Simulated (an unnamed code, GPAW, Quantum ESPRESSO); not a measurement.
# Angle-resolved view of monolayer T-ZrS2, part 2 of 9

Aim: the bands that angle-resolved photoemission would see on monolayer T-ZrS2, and the vacuum level.

unnamed code, Quantum ESPRESSO 7.5 and GPAW 26.7.0; DFT, PBEsol, plane-wave PAW, default files, scalar-relativistic (the session's first sound run).

So far, gap on the k-mesh (eV): step 2 (the crystal that the slab is cut from) 0.722.

## (4) Bands by layer

The main run: bands along the zone's path, the projected DOS and the planar potential.

input.yaml

```yaml
crystal:
  lattice:
    - [3.6299990409, -3.0e-10, 0.0]
    - [-1.8149995202, 3.1436713853, 0.0]
    - [0.0, 0.0, 17.91564]
  atoms:
    - { symbol: S, position: [0.3333333333, 0.6666666667, 0.5806555874] }
    - { symbol: Zr, position: [0.0, 0.0, 0.5] }
    - { symbol: S, position: [0.6666666667, 0.3333333333, 0.4193444126] }
kpoints:
  mp_grid: { grid: [12, 12, 1] }
scf:
  occupations: { method: fermi_dirac, width: 0.02 }
  n_extra_bands: 8
hamiltonian:
  xc: pbesol
  pseudopotentials: { kind: paw }
output:
  forces: true
  write_potential: true
  volumetric_format: []
  efg: { contact_densities: true }
  dos:
    projected: true
    de: 0.05
    e_range: [-30, 12]
    method: { smearing: { sigma: 0.12, scheme: gaussian } }
  eigenstates:
    kpoints:
      - [0.33333333, 0.33333333, 0.0]
      - [0.31666667, 0.31666667, 0.0]
      - [0.3, 0.3, 0.0]
      - [0.28333333, 0.28333333, 0.0]
      - [0.26666667, 0.26666667, 0.0]
      - [0.25, 0.25, 0.0]
      # [... 40 more points ...]
      - [0.36666667, 0.26666667, 0.0]
      - [0.35, 0.3, 0.0]
    e_range: [-8.0, 6.0]
    unfold:
      supercell_matrix: [[1, 0, 0], [0, 1, 0], [0, 0, 1]]
      layers:
        axis: 3
        edges: [0.196076, 0.439508, 0.46651, 0.53349, 0.560492, 0.803924]
```

The run is started by

```console
$ dft run input.yaml --threads 4 --pin off --max-ram 12288MiB --backend cpu --events-out ev --progress --plain --runs-dir out
```

Numbers of over 12 decimals in the logs are rounded to 6 here.

What it wrote:

```text
[...]
Crystal: 3 atoms, lattice volume = 204.445 Å³
Basis set: ecut = 420 eV, 3923 PW (Γ), exchange–correlation on 50×50×240 points (8 copies of the dense FFT grid, shifted against one another)
Bands: 20, of which v1, the nominal top of the filled ones, is band 12 counted from 1 (11 counted from 0)
Symmetry: 12 space group operations
[...]
k-points: 19 of 144
[...]
SCF iter   1: F=—  HF=-5903.120142 eV  |F-HF|=—  |Δ(HF+E_count)|=         —  Δρ=3.10e-3  dr2=3.63e-2  ethr=1.77e-3  ⟨swp⟩=8.4  Hψ=2524  notcnv=0
[...]
SCF iter   7: F=-5903.113802 eV  HF=-5903.113802 eV  |F-HF|=4.19e-9  |Δ(HF+E_count)|=   2.24e-7  Δρ=1.96e-6  dr2=6.68e-9  ethr=4.17e-10  ⟨swp⟩=19.6  Hψ=3283  notcnv=0
SCF 1 converged in 7 iterations: F = -5903.113802 eV  dr2 = 6.68e-9
[...]
SCF converged after 7 iterations
Free energy (F): -5903.113802 eV
[...]
Internal energy: -5903.113802 eV  (E = F + TS)
E sigma→0 (E₀):  -5903.113802 eV
Fermi energy:    -1.446987 eV
[...]
--- Forces (eV/Å), atoms counted from 1 ---
  atom   1  S     -0.00000000    -0.00000000     0.04964197
  atom   2  Zr     0.00000000     0.00000000     0.00000000
  atom   3  S      0.00000000     0.00000000    -0.04964197
  max |Σ_I F_I| component: 1.58e-30 eV/Å
[...]
atom   1  S  V_zz =    -0.368903   η = 0.0000   by run symmetry: allowed
            electrostatic potential = -1624.497726 V   contact ρ = 19700.987876 e/Å³
  atom   2  Zr V_zz =    -1.372106   η = 0.0000   by run symmetry: allowed
            electrostatic potential = -5910.910556 V   contact ρ = 489715.313246 e/Å³
  atom   3  S  V_zz =    -0.368903   η = 0.0000   by run symmetry: allowed
            electrostatic potential = -1624.497726 V   contact ρ = 19700.987876 e/Å³
--- Band table (eV; the first three rows and the last of 19) ---
  k-point 0: bands = [... 8 lower, -4.6721, -2.8854, -1.9624, -1.9624, -0.3400, -0.3400, 0.6053, 3.3582, ... 4 higher]
  k-point 1: bands = [... 8 lower, -4.6263, -2.7036, -2.4596, -2.1829, -0.2644, -0.0721, 0.7125, 2.9569, ... 4 higher]
  k-point 2: bands = [... 8 lower, -4.5146, -3.4300, -2.5688, -2.4350, -0.3351, 0.4384, 0.9854, 2.5580, ... 4 higher]
  k-point 18: bands = [... 8 lower, -5.1765, -3.8512, -3.8512, -3.5901, 0.4223, 1.2185, 1.2185, 3.4500, ... 4 higher]
```

It took 3.5 s on 4 threads of Arm Neoverse V2, shared host; peak memory 0.53 GiB.

This step gave:

* free energy: -5903.1138 eV
* Fermi energy: -1.447 eV
* gap on the k-mesh: 1.042 eV
* share of occupied states in no projected shell: 0.0063 of the occupied states in the window
* ionisation potential, upper face: 6.377 eV
* upper vacuum level less the lowest empty level (Kohn–Sham affinity): 5.335 eV
* ionisation potential, lower face: 6.377 eV

A(k,E), total over k along the path and E. Zero: valence-band maximum.

Ten even steps from '0' (0.01 eV⁻¹) to '9' (3.19 eV⁻¹), each cell a mean:
```
002444577531013444410000000000
000011100000000011000112100000
344444431000000001356777788643
765310014421112456643110011367
444566542234443442000000000144
001123457887678621000000013310
000000000012421124444322341000
000000000000000000001122100000
000000000003641000000000000000
000001344687468764310000000000
001343125764446545688766521000
554211444200000230011334576555
999998541000000024112322248999
125665454557775556998789965521
974346886542224556555443444468
666664324443334444442000001466
000000000001110000002443344200
000000000000000000000011100000
000000000000000000000000000000
000000000000000000000000000000
000000000000000000000000000000
000000000000000000000000000000
```
Columns: k along the path (Å⁻¹) from 0 to 2.73; rows upwards: E (eV) from -7.18 to 4.86.

A(k,E), top over k along the path and E. Zero: valence-band maximum.

Values in eV⁻¹, 12 rows by 16 columns, each cell a mean:
```
0.03 0.12 0.18 0.25 0.32 0.20 0.06 0.12 0.24 0.20 0.06 0.02 0.02 0.02 0.04 0.03
0.21 0.10 0.07 0.12 0.15 0.07 0.03 0.04 0.12 0.20 0.19 0.11 0.06 0.08 0.14 0.21
0.12 0.22 0.28 0.29 0.27 0.27 0.23 0.25 0.22 0.10 0.03 0.01 0.01 0.02 0.10 0.11
0.01 0.02 0.03 0.04 0.06 0.14 0.17 0.16 0.14 0.16 0.17 0.17 0.17 0.18 0.07 0.01
0.01 0.01 0.02 0.03 0.04 0.10 0.49 0.25 0.05 0.04 0.03 0.04 0.04 0.02 0.01 0.01
0.04 0.12 0.30 0.33 0.52 0.77 0.45 0.66 0.65 0.55 0.54 0.44 0.39 0.19 0.07 0.04
0.79 0.63 0.47 0.51 0.36 0.08 0.05 0.05 0.23 0.19 0.12 0.25 0.29 0.52 0.72 0.79
0.34 0.47 0.43 0.45 0.34 0.37 0.36 0.37 0.36 0.55 0.68 0.68 0.73 0.68 0.48 0.34
0.57 0.48 0.46 0.32 0.33 0.25 0.23 0.23 0.28 0.29 0.29 0.19 0.07 0.13 0.41 0.56
0.02 0.02 0.02 0.01 0.01 0.02 0.02 0.02 0.02 0.01 0.02 0.13 0.22 0.19 0.05 0.02
0.01 0.01 0.01 0.01 0.01 0.01 0.01 0.01 0.01 0.01 0.01 0.01 0.01 0.01 0.01 0.01
0.00 0.00 0.00 0.00 0.00 0.00 0.00 0.00 0.00 0.00 0.00 0.00 0.00 0.00 0.00 0.00
```
Columns: k along the path (Å⁻¹) from 0 to 2.73; rows upwards: E (eV) from -7.18 to 4.86.

A(k,E), middle over k along the path and E. Zero: valence-band maximum.

Values in eV⁻¹, 12 rows by 16 columns, each cell a mean:
```
0.08 0.26 0.37 0.44 0.52 0.28 0.07 0.16 0.37 0.38 0.13 0.11 0.17 0.12 0.10 0.08
0.96 0.80 0.62 0.49 0.34 0.10 0.04 0.05 0.19 0.52 0.96 1.14 1.18 1.20 1.12 0.99
0.56 0.70 0.76 0.75 0.74 0.61 0.33 0.47 0.62 0.40 0.11 0.06 0.05 0.07 0.29 0.54
0.04 0.04 0.06 0.10 0.16 0.51 0.88 0.71 0.41 0.36 0.33 0.29 0.27 0.30 0.16 0.04
0.02 0.02 0.02 0.02 0.03 0.05 0.11 0.08 0.04 0.03 0.04 0.05 0.05 0.03 0.02 0.02
0.03 0.06 0.12 0.12 0.23 0.30 0.18 0.25 0.27 0.24 0.23 0.19 0.16 0.10 0.04 0.03
0.53 0.43 0.27 0.28 0.17 0.05 0.05 0.04 0.10 0.09 0.08 0.16 0.19 0.28 0.43 0.53
0.17 0.27 0.37 0.43 0.40 0.56 0.60 0.59 0.49 0.50 0.54 0.50 0.50 0.48 0.32 0.18
0.34 0.33 0.37 0.37 0.47 0.37 0.35 0.35 0.41 0.39 0.30 0.15 0.05 0.09 0.26 0.33
0.01 0.02 0.01 0.01 0.02 0.03 0.03 0.03 0.02 0.02 0.02 0.11 0.18 0.15 0.04 0.01
0.01 0.01 0.01 0.01 0.01 0.01 0.01 0.01 0.01 0.01 0.01 0.01 0.01 0.01 0.01 0.01
0.00 0.00 0.00 0.00 0.00 0.00 0.00 0.00 0.00 0.00 0.00 0.00 0.00 0.00 0.00 0.00
```
Columns: k along the path (Å⁻¹) from 0 to 2.73; rows upwards: E (eV) from -7.18 to 4.86.

Peaks of A(k,E) at the labelled points: for each region the eleven nearest the zero at most, each over 6 % of that point's highest, and the highest may be left out; weight and spread sum the levels within three half widths or 0.3 eV, so near peaks share levels. Peaks of the spectral function, the first 40 of 58 rows:

```
point  weight on  E (eV)  A (1/eV)  weight near the peak  rms spread of levels (eV)
    K      total   -3.36     7.322                     3                      0.076
    K      total   -1.88     6.826                     3                      0.123
    K      total   -1.64     4.049                     3                      0.123
    K      total    2.38     3.268                     1                          0
    K      total    3.18     6.416                     2                          0
    K        top   -3.36     2.096                 0.894                      0.078
    K        top   -1.88     1.885                 0.927                      0.129
    K        top   -1.62     1.465                 0.927                      0.129
    K        top    2.38     0.304                 0.091                          0
    K        top    3.18     0.819                 0.256                          0
    K     middle   -3.36     1.298                 0.477                      0.065
    K     middle   -1.88     1.868                 0.632                      0.073
    K     middle    2.38     1.728                 0.529                          0
    K     middle    3.18     3.588                  1.12                          0
    Γ      total   -3.88     3.225                     1                          0
    Γ      total    -2.7     6.397                     2                          0
    Γ      total   -0.92     3.296                     1                          0
    Γ      total       0     6.435                     2                          0
    Γ      total    1.62     6.413                     2                          0
    Γ      total    2.58     3.266                     1                          0
    Γ        top   -3.88     0.782                 0.243                          0
    Γ        top    -2.7     1.276                 0.398                          0
    Γ        top   -0.92     0.955                 0.289                          0
    Γ        top       0      2.39                 0.747                          0
    Γ        top    1.62     0.547                 0.166                          0
    Γ        top    2.58     0.762                 0.236                          0
    Γ     middle   -3.88     1.181                 0.367                          0
    Γ     middle    -2.7     2.186                 0.684                          0
    Γ     middle   -0.92     0.535                 0.162                          0
    Γ     middle       0     0.336                 0.098                          0
    Γ     middle    1.62     3.444                 1.083                          0
    Γ     middle    2.58     0.837                 0.251                          0
    M      total   -4.42      3.22                     1                          0
    M      total   -2.84     3.586                     1                          0
    M      total   -2.46     4.763                     2                      0.065
    M      total   -2.38     4.703                     2                      0.065
    M      total    -1.2     3.638                     2                      0.133
    M      total   -0.96     3.614                     2                      0.133
    M      total    1.04     3.205                     1                          0
    M      total    3.46     3.475                     1                          0
```

The DOS has structure finer than the step of the table below, so its rows give means over 2 eV, whole bins alone (the curve runs from -28.8 to 5.94 eV). Peaks (eV: height): total -26.8: 20.2, -11.4: 7.13, -3.2: 5.15, -2.5: 6.17; S 3p -3.2: 3.67, -2.4: 4.09, -1.2: 3.83, -0.6: 2.69; S 3s -11.4: 6.10; Zr 4d -2.5: 1.90, 1.8: 2.02, 3.6: 3.54, 5.2: 1.78; Zr 5s -12.1: 0.276, -11.8: 0.304, -3.7: 0.166, -3.2: 0.167.

* holds the states left over by the projection beside any projected weight of its own. Table of DOS by E, zero at the valence-band maximum; means over each step; values in states/eV/cell:

```
E (eV)   total    S 3p     S 3s    Zr 4d    Zr 5s  Zr 5p*  Zr 4p
   -26    2.87  0.0413   0.0140  0.00388  0.00411       0   2.80
   -24       0       0        0        0        0       0      0
   -22       0       0        0        0        0       0      0
   -20       0       0        0        0        0       0      0
   -18       0       0        0        0        0       0      0
   -16       0       0        0        0        0       0      0
   -14       0       0        0        0        0       0      0
   -12    1.97  0.0161     1.59    0.187    0.148  0.0256      0
   -10  0.0334  2.8e-4   0.0311   9.3e-4   3.1e-4  7.7e-4      0
    -8       0       0        0        0        0       0      0
    -6       0       0        0        0        0       0      0
    -4    1.83    1.22   0.0438    0.443   0.0893  0.0317      0
    -2    3.30    2.46   0.0629    0.691   0.0318  0.0614      0
     0   0.883   0.797  0.00557   0.0636  0.00147  0.0156      0
     2    1.65   0.361   0.0115     1.21   0.0135  0.0616      0
     4    1.97   0.369   0.0328     1.42   0.0293   0.120      0
```

Sums over each group's atoms; a table of it gives point samples, which can step over narrow peaks. DOS of the group against E, zero at the valence-band maximum; values in states/eV:

```
E (eV)  layer 1: S 3p  layer 3: S 3p  layer 2: Zr 4d  layer 1: S 3s  layer 3: S 3s  layer 2: Zr 5s  layer 2: Zr 4p
   -14              0              0               0              0              0               0               0
   -12        0.00783        0.00783          0.0225          0.339          0.339           0.244               0
   -10              0              0               0              0              0               0               0
    -8              0              0               0              0              0               0               0
    -6              0              0               0              0              0               0               0
    -4          0.451          0.451           0.365         0.0172         0.0172           0.131               0
    -2           1.31           1.31           0.669         0.0585         0.0585          0.0288               0
     0         0.0727         0.0727         0.00838              0              0          1.0e-6               0
     2          0.191          0.191            1.51        0.00482        0.00482          0.0138               0
     4        0.00931        0.00931           0.160         7.8e-5         7.8e-5         0.00920               0
```

Simulated valence spectra by photon energy, shown to 13 eV, since a deeper line would dwarf them at some energies; the 100 % can be that line's tail at the edge; this run's widths, added to any smearing of the DOS itself: Gaussian 0.2 eV, Lorentzian 0.2 eV plus 0.03 an eV of depth. The intensity by binding energy, zero at the valence-band maximum; values in % of the maximum within 13 eV:

```
binding energy (eV)  21.2 eV  100 eV  1486.7 eV  5414.7 eV
                 -1     1.21    1.78      0.762      0.357
                  0     6.81    11.5       3.52       1.15
                  1     49.6    80.9       24.8       7.70
                  2     66.1    79.3       33.0       11.7
                  3     66.1    73.3       32.0       11.4
                  4     31.1    32.3       15.9       6.85
                  5     3.15    3.57       1.97       1.03
                  6     1.09    1.53       1.09      0.748
                  7    0.592    1.16       1.05      0.864
                  8    0.376    1.24       1.34       1.23
                  9    0.262    1.92       2.25       2.18
                 10    0.193    4.96       5.92       5.89
                 11        -    47.8       56.2       56.5
                 12        -    35.4       42.1       43.3
```

Maxima picked by a test of local sharpness, so broad peaks and shoulders can be missing; peaks within 0.45 eV of a curve's cut are left out. Valence peaks, by row:

```
photon energy (eV)  binding energy (eV)  height (% of the maximum within 13 eV)  main shell  its share (%)
              21.2                3.235                                   75.51       Zr 4d          51.14
              21.2                2.435                                     100       Zr 4d          56.01
              21.2                1.185                                   54.89        S 3p          74.59
               100                26.78                                   27.25       Zr 4p          91.54
               100                11.38                                   84.31        S 3s          97.62
               100                3.185                                   83.21        S 3p          93.92
               100                2.385                                     100        S 3p          94.08
               100                1.135                                   88.64        S 3p          97.52
              1487                26.78                                   283.3       Zr 4p          99.56
              1487                11.38                                     100        S 3s          93.06
              1487                3.235                                   36.74        S 3p          49.87
              1487                2.385                                   46.49        S 3p          47.83
              1487                1.185                                   27.61        S 3p          73.95
              5415                26.78                                   269.6       Zr 4p          99.64
              5415                11.38                                     100        S 3s          96.42
              5415                3.235                                   13.26        S 3p          35.37
              5415                2.385                                   15.13        S 3p          37.62
              5415                1.185                                   8.765        S 3p          59.64
```

From the valence-band maximum. Table of planar mean, electrostatic potential by z:

```
z (Å)  planar mean, electrostatic potential (eV)
  0.0                                       6.38
  0.5                                       6.38
  1.0                                       6.38
  1.5                                       6.38
  2.0                                       6.38
  2.5                                       6.38
  3.0                                       6.38
  3.5                                       6.38
  4.0                                       6.38
  4.5                                       6.37
  5.0                                       6.36
  5.5                                       6.31
  6.0                                       6.05
  6.5                                       4.71
  7.0                                     -0.809
  7.5                                      -4.79
  8.0                                      -5.74
  8.5                                      -9.29
  9.0                                      -13.3
  9.5                                      -8.12
 10.0                                      -5.77
 10.5                                      -4.41
 11.0                                      0.407
 11.5                                       5.13
 12.0                                       6.12
 12.5                                       6.33
 13.0                                       6.37
 13.5                                       6.37
 14.0                                       6.38
 14.5                                       6.38
 15.0                                       6.38
 15.5                                       6.38
 16.0                                       6.38
 16.5                                       6.38
 17.0                                       6.38
 17.5                                       6.38
```

[end of part 2 of 9]

[Logs are printed without paths, hosts, clocks, repeated set-up lines and the standing remarks that a program may print on its own settings, such as how far it seeks lower states.]

[Hosts, paths, dates, database ids (printed as entryN), source tags and the programs' standing remarks are cut or masked in the printed files.]

[Maps of the electrostatic potential energy from the unnamed code leave out the sawtooth potential of an applied field or a dipole correction, so their vacuum need not be flat; work functions include it.]
